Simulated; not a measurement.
# Ba_Mg in MgF2 (P4_2/mnm), charge −1

One charge state (−1) of a substitutional impurity in MgF2 (P4_2/mnm), run in a cell of 72 host atoms with 1 Mg taken out and 1 Ba put in.

Calculated with an electronic-structure code; plane-wave PAW DFT, PBEsol; relaxation and single points of a defect supercell at fixed charge in a uniform background.

### 1. The starting structure

The cell holds 72 atoms: 23 Mg, 48 F and 1 Ba. Its edges and angles: a = 9.279 Å, b = 9.279 Å, c = 9.191 Å, α = 90.0°, β = 90.0°, γ = 90.0°. It derives from MgF2 (space group P4_2/mnm). Nearest the centre at fractional (0.500, 0.500, 0.667): Ba68 at 0.00 Å, F15 at 1.99 Å, F71 at 1.99 Å, F28 at 2.00 Å, F54 at 2.00 Å, F34 at 2.00 Å, F48 at 2.00 Å, Mg62 at 3.06 Å. The cell carries charge −1.

Screening for the image-charge correction: ε∞ = (2.03, 2.03, 2.06), ε0 = (5.73, 5.73, 4.84), from a response run on this crystal (DFPT, PBEsol) at that run's own cell.

The cell's shortest repeat is 9.2 Å.

Spin is on, and the cell's moment is fixed at 1 μB.

### 2. Relaxing the atoms, PBEsol

Random displacements of about 0.05 Å break the site symmetry at the start, so that the relaxation can reach a distorted minimum if there is one. Forces are taken at one point at (¼, ¼, ¼). The cell holds 1 electron more than the neutral one, with a uniform background that keeps it neutral on the whole. The electron count is odd, so at least one spin is unpaired; this run locks the moment at 1 μB.

qm1_M1.relax/input.yaml reads:

```yaml
crystal:
  lattice:
    - [9.27873723, 0.0, 0.0]
    - [0.0, 9.27873723, 0.0]
    - [0.0, 0.0, 9.19092355]
  atoms:
    - { symbol: Mg, position: [0.25, 0.25, 0.16666667] }
    - { symbol: Mg, position: [0.0, 0.0, 0.0] }
    - { symbol: F, position: [0.34826869, 0.34826869, 0.0] }
    - { symbol: F, position: [0.40173131, 0.09826869, 0.16666667] }
    - { symbol: F, position: [0.15173131, 0.15173131, 0.0] }
    - { symbol: F, position: [0.09826869, 0.40173131, 0.16666667] }
    - { symbol: Mg, position: [0.25, 0.25, 0.5] }
    - { symbol: Mg, position: [0.0, 0.0, 0.33333333] }
    - { symbol: F, position: [0.34826869, 0.34826869, 0.33333333] }
    - { symbol: F, position: [0.40173131, 0.09826869, 0.5] }
    - { symbol: F, position: [0.15173131, 0.15173131, 0.33333333] }
    - { symbol: F, position: [0.09826869, 0.40173131, 0.5] }
    - { symbol: Mg, position: [0.25, 0.25, 0.83333333] }
    - { symbol: Mg, position: [0.0, 0.0, 0.66666667] }
    - { symbol: F, position: [0.34826869, 0.34826869, 0.66666667] }
    - { symbol: F, position: [0.40173131, 0.09826869, 0.83333333] }
    - { symbol: F, position: [0.15173131, 0.15173131, 0.66666667] }
    - { symbol: F, position: [0.09826869, 0.40173131, 0.83333333] }
    - { symbol: Mg, position: [0.25, 0.75, 0.16666667] }
    - { symbol: Mg, position: [0.0, 0.5, 0.0] }
    - { symbol: F, position: [0.34826869, 0.84826869, 0.0] }
    - { symbol: F, position: [0.40173131, 0.59826869, 0.16666667] }
    - { symbol: F, position: [0.15173131, 0.65173131, 0.0] }
    - { symbol: F, position: [0.09826869, 0.90173131, 0.16666667] }
    - { symbol: Mg, position: [0.25, 0.75, 0.5] }
    - { symbol: Mg, position: [0.0, 0.5, 0.33333333] }
    - { symbol: F, position: [0.34826869, 0.84826869, 0.33333333] }
    - { symbol: F, position: [0.40173131, 0.59826869, 0.5] }
    - { symbol: F, position: [0.15173131, 0.65173131, 0.33333333] }
    - { symbol: F, position: [0.09826869, 0.90173131, 0.5] }
    - { symbol: Mg, position: [0.25, 0.75, 0.83333333] }
    - { symbol: Mg, position: [0.0, 0.5, 0.66666667] }
    - { symbol: F, position: [0.34826869, 0.84826869, 0.66666667] }
    - { symbol: F, position: [0.40173131, 0.59826869, 0.83333333] }
    - { symbol: F, position: [0.15173131, 0.65173131, 0.66666667] }
    - { symbol: F, position: [0.09826869, 0.90173131, 0.83333333] }
    - { symbol: Mg, position: [0.75, 0.25, 0.16666667] }
    - { symbol: Mg, position: [0.5, 0.0, 0.0] }
    - { symbol: F, position: [0.84826869, 0.34826869, 0.0] }
    - { symbol: F, position: [0.90173131, 0.09826869, 0.16666667] }
    - { symbol: F, position: [0.65173131, 0.15173131, 0.0] }
    - { symbol: F, position: [0.59826869, 0.40173131, 0.16666667] }
    - { symbol: Mg, position: [0.75, 0.25, 0.5] }
    - { symbol: Mg, position: [0.5, 0.0, 0.33333333] }
    - { symbol: F, position: [0.84826869, 0.34826869, 0.33333333] }
    - { symbol: F, position: [0.90173131, 0.09826869, 0.5] }
    - { symbol: F, position: [0.65173131, 0.15173131, 0.33333333] }
    - { symbol: F, position: [0.59826869, 0.40173131, 0.5] }
    - { symbol: Mg, position: [0.75, 0.25, 0.83333333] }
    - { symbol: Mg, position: [0.5, 0.0, 0.66666667] }
    - { symbol: F, position: [0.84826869, 0.34826869, 0.66666667] }
    - { symbol: F, position: [0.90173131, 0.09826869, 0.83333333] }
    - { symbol: F, position: [0.65173131, 0.15173131, 0.66666667] }
    - { symbol: F, position: [0.59826869, 0.40173131, 0.83333333] }
    - { symbol: Mg, position: [0.75, 0.75, 0.16666667] }
    - { symbol: Mg, position: [0.5, 0.5, 0.0] }
    - { symbol: F, position: [0.84826869, 0.84826869, 0.0] }
    - { symbol: F, position: [0.90173131, 0.59826869, 0.16666667] }
    - { symbol: F, position: [0.65173131, 0.65173131, 0.0] }
    - { symbol: F, position: [0.59826869, 0.90173131, 0.16666667] }
    - { symbol: Mg, position: [0.75, 0.75, 0.5] }
    - { symbol: Mg, position: [0.5, 0.5, 0.33333333] }
    - { symbol: F, position: [0.84826869, 0.84826869, 0.33333333] }
    - { symbol: F, position: [0.90173131, 0.59826869, 0.5] }
    - { symbol: F, position: [0.65173131, 0.65173131, 0.33333333] }
    - { symbol: F, position: [0.59826869, 0.90173131, 0.5] }
    - { symbol: Mg, position: [0.75, 0.75, 0.83333333] }
    - { symbol: Ba, position: [0.5, 0.5, 0.66666667] }
    - { symbol: F, position: [0.84826869, 0.84826869, 0.66666667] }
    - { symbol: F, position: [0.90173131, 0.59826869, 0.83333333] }
    - { symbol: F, position: [0.65173131, 0.65173131, 0.66666667] }
    - { symbol: F, position: [0.59826869, 0.90173131, 0.83333333] }
  host:
    repeats: [2, 2, 3]
    atoms:
      - { symbol: Mg, position: [0.5, 0.5, 0.5] }
      - { symbol: Mg, position: [0.0, 0.0, 0.0] }
      - { symbol: F, position: [0.69653738, 0.69653738, 0.0] }
      - { symbol: F, position: [0.80346262, 0.19653738, 0.5] }
      - { symbol: F, position: [0.30346262, 0.30346262, 0.0] }
      - { symbol: F, position: [0.19653738, 0.80346262, 0.5] }
total_charge: -1
basis:
  ecutwfc: 420
  xc_grid: 2
hamiltonian:
  xc: pbesol
  pseudopotentials: { kind: paw, paw: { folder: soft_1 }, xc_functional: pbe }
kpoints:
  mp_grid: { grid: [1, 1, 1], shift: [0.25, 0.25, 0.25] }
magnetization:
  spin_polarized: true
  initial_magnetization: 1
  spin_locking: { lock_magnetization: hard }
scf:
  occupations: { method: fixed }
  max_iter: 100
output:
  forces: true
  charged_corrections:
    epsilon: [2.03, 2.03, 2.06]
    static_epsilon: [5.73, 5.73, 4.84]
    defect_position: [0.5, 0.5, 0.666667]
relax:
  f_tol: 0.02
  max_steps: 80
  random_displacement: { amplitude: 0.05, seed: 8820 }
checkpoint:
  write: "../qm1_M1.relax.run"
  compress: false
  write_wavefunctions: true
  write_every: 100000
```

Run with:

```
> dft run input.yaml --threads 4 --pin off --max-ram 7536MiB --backend cpu --events-out ev --progress --plain --runs-dir out
```

Numbers of over 12 decimals in the logs are rounded to 6 here.

Output:

```text
[... repeated set-up lines and file paths are left out, and long positions are rounded to six places ...]
Engine: dft, aarch64-unknown-linux-gnu
Pseudopotentials: kind: paw
Pseudopotential: Mg, paw, valence charge 10, recommended cutoff 420 eV (normal), soft_1/Mg.paw
Pseudopotential: F, paw, valence charge 7, recommended cutoff 420 eV (normal), soft_1/F.paw
Pseudopotential: Ba, paw, valence charge 10, recommended cutoff 420 eV (normal), soft_1/Ba.paw
Functional definition: PBEsol
  exchange = pbesol_x
  correlation = pbesol_c
Crystal: 72 atoms, lattice volume = 791.292 Å³
Basis set: ecut = 420 eV, 15483 PW (Γ), exchange–correlation on 128×128×128 points (8 copies of the dense FFT grid, shifted against one another)
Bands: 361, of which v1, the nominal top of the filled ones, is band 289 counted from 1 (288 counted from 0)
Symmetry: 1 space group operations
k-points: 1
Non-local potential: Mg, projectors of the file, l = 0: 3, l = 1: 2, l = 2: 1
Non-local potential: F, projectors of the file, l = 0: 2, l = 1: 2, l = 2: 1
Non-local potential: Ba, projectors of the file, l = 0: 3, l = 1: 2, l = 2: 2, l = 3: 2
PAW form: soft (Blöchl's): semilocal exchange-correlation on the pseudo side does not see the compensation charge
PAW frozen core: Mg, regenerated for the run's functional, and the local potential with it (the file was generated under x = pbe(κ = 0.804, μ = 0.219515), c = pbe(β = 0.066725))
PAW frozen core: F, regenerated for the run's functional, and the local potential with it (the file was generated under x = pbe(κ = 0.804, μ = 0.219515), c = pbe(β = 0.066725))
PAW frozen core: Ba, regenerated for the run's functional, and the local potential with it (the file was generated under x = pbe(κ = 0.804, μ = 0.219515), c = pbe(β = 0.066725))
PAW one-centre angular grid: Mg, 110 points (default); XC on 64 Gauss nodes
PAW one-centre angular grid: F, 110 points (default); XC on 64 Gauss nodes
PAW one-centre angular grid: Ba, 194 points (default); XC on 64 Gauss nodes
Initial density: superposition of atomic densities (chi_scale 0.1, normalization cell, long waves kept (reshape's long-wave potential 0.13 eV rms))
Starting moments: Σ|m| = 1 μB on 72 of 72 sites
Initial wavefunctions: pseudopotential atomic-orbital guess
Functional: x = pbesol(κ = 0.804, μ = 0.123457), c = pbesol(β = 0.046)
SCF iter   1: F=—  HF=-88390.995520 eV  |F-HF|=—  |Δ(HF+E_count)|=         —  Δρ=6.01e-2 (↑5.90e-2 ↓6.01e-2)  dr2=8.91e1  dr2_m=1.31e-2  M=1.000 μB ∫|m|=1.001 μB  β_m=0.30  ethr=3.10e-3  ⟨swp⟩=5.0  Hψ=2168  notcnv=0  defer=144
preconditioner: auto → Resta (q_TF=auto, 2.588 Å⁻¹)  ε∞=3.7  [insulator: Δε(μ)=1.090 eV  Ē_g=13.678 eV  n_scr=250 (ndim 8)  ℏωp=22.7 eV  f_vac=0.003  ε∞_Penn≈3.7]
spin=Collinear: Resta preconditioning applied to the charge; magnetization (m = ρ↑ − ρ↓) channel mixes plain (no charge-response kernel on spin).
SCF iter   2: F=—  HF=-88371.042214 eV  |F-HF|=—  |Δ(HF+E_count)|=    2.00e1  Δρ=3.46e-2 (↑3.34e-2 ↓3.46e-2)  dr2=3.50e1  dr2_m=6.96e-3  M=1.000 μB ∫|m|=1.003 μB  β_m=0.49  ethr=3.10e-3  ⟨swp⟩=4.0  Hψ=1308  notcnv=0  defer=138
SCF iter   3: F=—  HF=-88360.975756 eV  |F-HF|=—  |Δ(HF+E_count)|=    1.01e1  Δρ=1.05e-2 (↑1.01e-2 ↓1.05e-2)  dr2=4.73e0  dr2_m=1.18e-3  M=1.000 μB ∫|m|=1.011 μB  β_m=0.63  ethr=3.10e-3  ⟨swp⟩=3.0  Hψ=1319  notcnv=0  defer=138
SCF iter   4: F=—  HF=-88359.628559 eV  |F-HF|=—  |Δ(HF+E_count)|=    1.35e0  Δρ=2.56e-3 (↑2.49e-3 ↓2.56e-3)  dr2=2.55e-1  dr2_m=1.15e-4  M=1.000 μB ∫|m|=1.020 μB  β_m=0.73  ethr=8.20e-4  ⟨swp⟩=2.0  Hψ=1079  notcnv=0  defer=138
SCF iter   5: F=—  HF=-88359.621696 eV  |F-HF|=—  |Δ(HF+E_count)|=   6.86e-3  Δρ=1.14e-3 (↑1.12e-3 ↓1.14e-3)  dr2=2.98e-2  dr2_m=1.24e-5  M=1.000 μB ∫|m|=1.021 μB  β_m=0.81  ethr=4.42e-5  ⟨swp⟩=2.0  Hψ=1169  notcnv=0  defer=141
SCF iter   6: F=—  HF=-88359.632326 eV  |F-HF|=—  |Δ(HF+E_count)|=   1.06e-2  Δρ=6.15e-4 (↑6.15e-4 ↓6.02e-4)  dr2=7.30e-3  dr2_m=1.27e-6  M=1.000 μB ∫|m|=1.020 μB  β_m=0.74  ethr=5.17e-6  ⟨swp⟩=2.5  Hψ=985  notcnv=0  defer=141
SCF iter   7: F=—  HF=-88359.634063 eV  |F-HF|=—  |Δ(HF+E_count)|=   1.74e-3  Δρ=1.14e-4 (↑1.13e-4 ↓1.14e-4)  dr2=3.32e-4  dr2_m=3.59e-7  M=1.000 μB ∫|m|=1.020 μB  β_m=0.87  ethr=1.26e-6  ⟨swp⟩=2.0  Hψ=984  notcnv=0  defer=141
SCF iter   8: F=—  HF=-88359.634455 eV  |F-HF|=—  |Δ(HF+E_count)|=   3.93e-4  Δρ=2.51e-5 (↑2.51e-5 ↓2.46e-5)  dr2=1.71e-5  dr2_m=1.51e-8  M=1.000 μB ∫|m|=1.020 μB  β_m=0.94  ethr=5.75e-8  ⟨swp⟩=2.0  Hψ=980  notcnv=0  defer=141
SCF iter   9: F=-88359.634468 eV  HF=-88359.634474 eV  |F-HF|=5.88e-6  |Δ(HF+E_count)|=   1.81e-5  Δρ=2.24e-5 (↑2.23e-5 ↓2.24e-5)  dr2=8.51e-6  dr2_m=1.35e-9  M=1.000 μB ∫|m|=1.020 μB  ethr=1.73e-9  ⟨swp⟩=4.0  Hψ=1887  notcnv=0
SCF 1 converged in 9 iterations: F = -88359.634468 eV  dr2 = 8.51e-6
  greatest PAW one-centre occupation: 1.000 electrons in one spin orbital (limit 2), on the Mg atom at site 61 (counted from 0), in its partial waves of l = 0
relax step   1: F+E_penalty+E_count = -88359.63446769 eV  Δ(F+E_penalty+E_count) = +0.000e0 eV  max|allowed force component| = 8.638e0 eV/Å  Δτ_max = 0.0000 Å  (9 SCF iters, dr2 threshold 1.00e-5 eV, accepted)
[... the SCF cycles and remarks between the steps are left out from here to the last step ...]
relax step   2: F+E_penalty+E_count = -88366.72502927 eV  Δ(F+E_penalty+E_count) = -7.091e0 eV  max|allowed force component| = 3.565e0 eV/Å  Δτ_max = 0.1949 Å  (5 SCF iters, dr2 threshold 1.00e-4 eV, accepted)
relax step   3: F+E_penalty+E_count = -88369.48565678 eV  Δ(F+E_penalty+E_count) = -2.761e0 eV  max|allowed force component| = 1.115e0 eV/Å  Δτ_max = 0.2000 Å  (6 SCF iters, dr2 threshold 1.00e-4 eV, accepted)
relax step   4: F+E_penalty+E_count = -88369.89702854 eV  Δ(F+E_penalty+E_count) = -4.114e-1 eV  max|allowed force component| = 1.578e-1 eV/Å  Δτ_max = 0.2000 Å  (6 SCF iters, dr2 threshold 1.00e-4 eV, accepted)
relax step   5: F+E_penalty+E_count = -88369.93639109 eV  Δ(F+E_penalty+E_count) = -3.936e-2 eV  max|allowed force component| = 8.404e-2 eV/Å  Δτ_max = 0.2000 Å  (8 SCF iters, dr2 threshold 1.56e-6 eV, accepted)
relax step   6: F+E_penalty+E_count = -88369.94049652 eV  Δ(F+E_penalty+E_count) = -4.105e-3 eV  max|allowed force component| = 1.192e-2 eV/Å  Δτ_max = 0.0272 Å  (6 SCF iters, dr2 threshold 4.41e-7 eV, accepted)
iter 1 solved again at ethr=2.93e-11 eV; its pass at ethr=3.10e-3 eV (dr2=1.69e-7 eV) is discarded
SCF iter   1: F=—  HF=-88369.940497 eV  |F-HF|=—  |Δ(HF+E_count)|=         —  Δρ=3.04e-6 (↑3.04e-6 ↓2.96e-6)  dr2=1.72e-7  dr2_m=1.08e-10  M=1.000 μB ∫|m|=1.018 μB  β_m=0.30  ethr=2.93e-11  ⟨swp⟩=1.0  Hψ=1760  notcnv=0  defer=132
SCF iter   2: F=-88369.940497 eV  HF=-88369.940497 eV  |F-HF|=1.11e-8  |Δ(HF+E_count)|=   1.62e-8  Δρ=1.38e-6 (↑1.38e-6 ↓1.34e-6)  dr2=4.89e-8  dr2_m=5.83e-11  M=1.000 μB ∫|m|=1.018 μB  ethr=1.73e-11  ⟨swp⟩=2.0  Hψ=1905  notcnv=0
SCF 7 converged in 2 iterations: F = -88369.940497 eV  dr2 = 4.89e-8
relax step   7: F+E_penalty+E_count = -88369.94049659 eV  Δ(F+E_penalty+E_count) = -6.455e-8 eV  max|allowed force component| = 1.192e-2 eV/Å  Δτ_max = 0.0000 Å  (2 SCF iters, accepted)
NSCF: frozen V_eff on 1 k-points
the band table was solved once a step of the walk had ended and its energy, with any forces and stress, was formed, with the checks that follow a solve (2981 applications of the Hamiltonian). They found nothing against the state; [...]
SCF converged after 2 iterations
Magnetization: 1.0000 μB (289.0000 up, 288.0000 down)
Absolute magnetization: 1.0206 μB (∫|ρ↑−ρ↓|, with the PAW one-centre terms)
Spin contamination: 0.0002 ħ² per cell (⟨S²⟩ above its minimum at these occupations)
Per-site moments (μB) at R_I (Å): [(0.00350014, 0.816573), (0.00348998, 0.812361), (0.00225589, 0.821677), [... 69 left out ...]
Free energy (F): -88369.940497 eV
Harris-Foulkes:  -88369.940497 eV  (|F-HF|=1.11e-8)
Internal energy: -88369.940497 eV  (E = F + TS)
E sigma→0 (E₀):  -88369.940497 eV
Fermi energy:    10.054839 (↑ 10.054839, ↓ 2.736122) eV
--- Per-component energies (eV) ---
  E_band       = -9386.522323
  E_kinetic    = 11372.913215
  E_local      = -65330.311688  (includes V_loc(G=0)·N_el)
  E_nonlocal   = 8792.869036
  E_hartree    = 22983.630447
  E_xc         = -4494.646360
  E_vxc        = -5680.478209  (∫ρ·V_xc dr)
  E_paw        = -21294.846134  (= ΣΔE_a)
  E_vpaw       = -4508.795414  (= ΣTr[D̂ρ^β])
  E_aug_tail   = 0.028865  (compensation charges beyond the density's cutoff)
  E_ewald      = -40403.120395
  E_core_change = 3.542519  (= ΣΔE_core)
  E_smearing   = -0.000000  (= −TS)
  E_closure    = 0.000000  (closes the sum)
  E_deformation_potential = -13.412691  (in the stress; not in F)
  Σ components = -88369.940497   (vs F -88369.940497, Δ=0.00e0)
--- Forces (eV/Å), atoms counted from 1 ---
  atom   1  Mg    -0.00253252    -0.00151257     0.00018669
  atom   2  Mg     0.00041124    -0.00152290    -0.00002070
  [... 12 atoms left out ...]
  atom  15  F      0.00375717    -0.00053578     0.00002147
  [... 12 atoms left out ...]
  atom  28  F      0.00258009    -0.00140589     0.01191811
  [... 5 atoms left out ...]
  atom  34  F      0.00160298    -0.00227808    -0.01166686
  atom  35  F     -0.00011919     0.00388356     0.00033828
  [... 12 atoms left out ...]
  atom  48  F      0.00568998    -0.00497892    -0.00115845
  [... 5 atoms left out ...]
  atom  54  F      0.00578626    -0.00504058     0.00127715
  [... 1 atom left out ...]
  atom  56  Mg    -0.00170869     0.00225494     0.00155088
  [... 5 atoms left out ...]
  atom  62  Mg    -0.00197289     0.00192197    -0.00130283
  [... 5 atoms left out ...]
  atom  68  Ba    -0.00553468     0.00514278    -0.00019792
  [... 2 atoms left out ...]
  atom  71  F     -0.00200087    -0.00409254     0.00010120
  [... 1 atom left out ...]
  max |Σ_I F_I| component: 1.39e-4 eV/Å
--- Charged-cell corrections in eV (Makov–Payne, q = -1.000 e, ε = [5.730, 5.730, 4.840]) ---
  F (periodic)     = -88369.940497  (uncorrected; the corrections below are reported, never added to it)
  E_corr1          = +0.406973  (monopole, q²α_M/2ε̄L, of the cell on which ε is isotropic)
  F Makov-Payne    = -88369.533524  (F + E_corr1; no measured alignment; for a localised charge, not one spread in a band: unchecked)
  no potential alignment in this run, which stands beside a crystal: run the host's input off dft write-host-input, and read the two finished runs by dft place-levels (neither reads a slab, a wire or a sheet, whose cell leaves a vacuum)
--- Band table (eV) ---
  k-point 0 ↑: bands = ["-67.9628", "-67.9623", "-67.9621", "-67.9616", [... 353 left out ...] "17.8965", "17.9368", "17.9577", "18.0004"]
  k-point 0 ↓: bands = ["-67.9579", "-67.9575", "-67.9574", "-67.9569", [... 353 left out ...] "17.9585", "18.0038", "18.0231", "18.0641"]
--- Relaxed structure (7 steps of the walk, 7 accepted, 0 SCFs on fresh bases) ---
  F+E_penalty+E_count = -88369.94049659 eV   max|allowed force component| = 1.192e-2 eV/Å
  atoms:
    - { symbol: Mg, position: [0.254062, 0.249521, 0.165884] }
    - { symbol: Mg, position: [-0.001435, 0.001860, 0.001940] }
    [... 12 atoms left out ...]
    - { symbol: F, position: [0.343316, 0.309463, 0.665702] }
    [... 12 atoms left out ...]
    - { symbol: F, position: [0.380345, 0.617562, 0.440040] }
    [... 5 atoms left out ...]
    - { symbol: F, position: [0.381604, 0.618822, 0.891984] }
    - { symbol: F, position: [0.165803, 0.644925, 0.666059] }
    [... 12 atoms left out ...]
    - { symbol: F, position: [0.604275, 0.395250, 0.474185] }
    [... 5 atoms left out ...]
    - { symbol: F, position: [0.604575, 0.395555, 0.857837] }
    [... 1 atom left out ...]
    - { symbol: Mg, position: [0.503099, 0.497114, 0.009952] }
    [... 5 atoms left out ...]
    - { symbol: Mg, position: [0.502914, 0.496930, 0.322072] }
    [... 5 atoms left out ...]
    - { symbol: Ba, position: [0.469069, 0.532182, 0.666007] }
    [... 2 atoms left out ...]
    - { symbol: F, position: [0.692081, 0.656743, 0.666328] }
    [... 1 atom left out ...]
```

Wall time 2.3 min (4 threads of Arm Neoverse V2, shared host); peak memory 3.2 GiB.

Relaxation path:

```csv
step,energy less that of the first step (eV),largest force component (eV/Å)
1,0.0000,8.6382
2,-7.0906,3.5647
3,-9.8512,1.1149
4,-10.2626,0.1578
5,-10.3019,0.0840
6,-10.3060,0.0119
7,-10.3060,0.0119
```

The atoms that moved most (Å, from the sites as typed, ahead of the random displacement, the mean shift of all atoms taken out):

```csv
atom,dx,dy,dz,length
F28,-0.200,0.179,-0.545,0.608
F34,-0.188,0.191,0.545,0.607
Ba68,-0.289,0.299,0.000,0.415
F71,0.373,0.046,0.003,0.376
F15,-0.047,-0.360,-0.003,0.363
F48,0.054,-0.060,-0.231,0.245
F54,0.057,-0.057,0.231,0.245
F29,-0.143,0.106,-0.056,0.187
```

The largest force component ends at 0.0119 eV/Å, within the tolerance of 0.02 eV/Å. The energy fell by 10.31 eV, counted from the randomly displaced start.

Neighbours of Ba68 at the end:

```csv
atom,distance (Å)
F71,2.370
F34,2.370
F28,2.370
F15,2.373
F48,2.509
F54,2.509
F33,2.993
F35,3.002
```

(Continued in part 2 of 2.)

[Logs are printed without paths, hosts, clocks, repeated set-up lines and the standing remarks that a program may print on its own settings, such as how far it seeks lower states.]

[Hosts, paths, dates, database ids (printed as entryN), source tags and the programs' standing remarks are cut or masked in the printed files.]

[A defect's name tells the site on which it was built; relaxed atoms can leave that site.]

[For some hosts the program warned that the k-mesh of the response run may be too coarse for force constants and the static dielectric constant; such warnings are not shown here.]
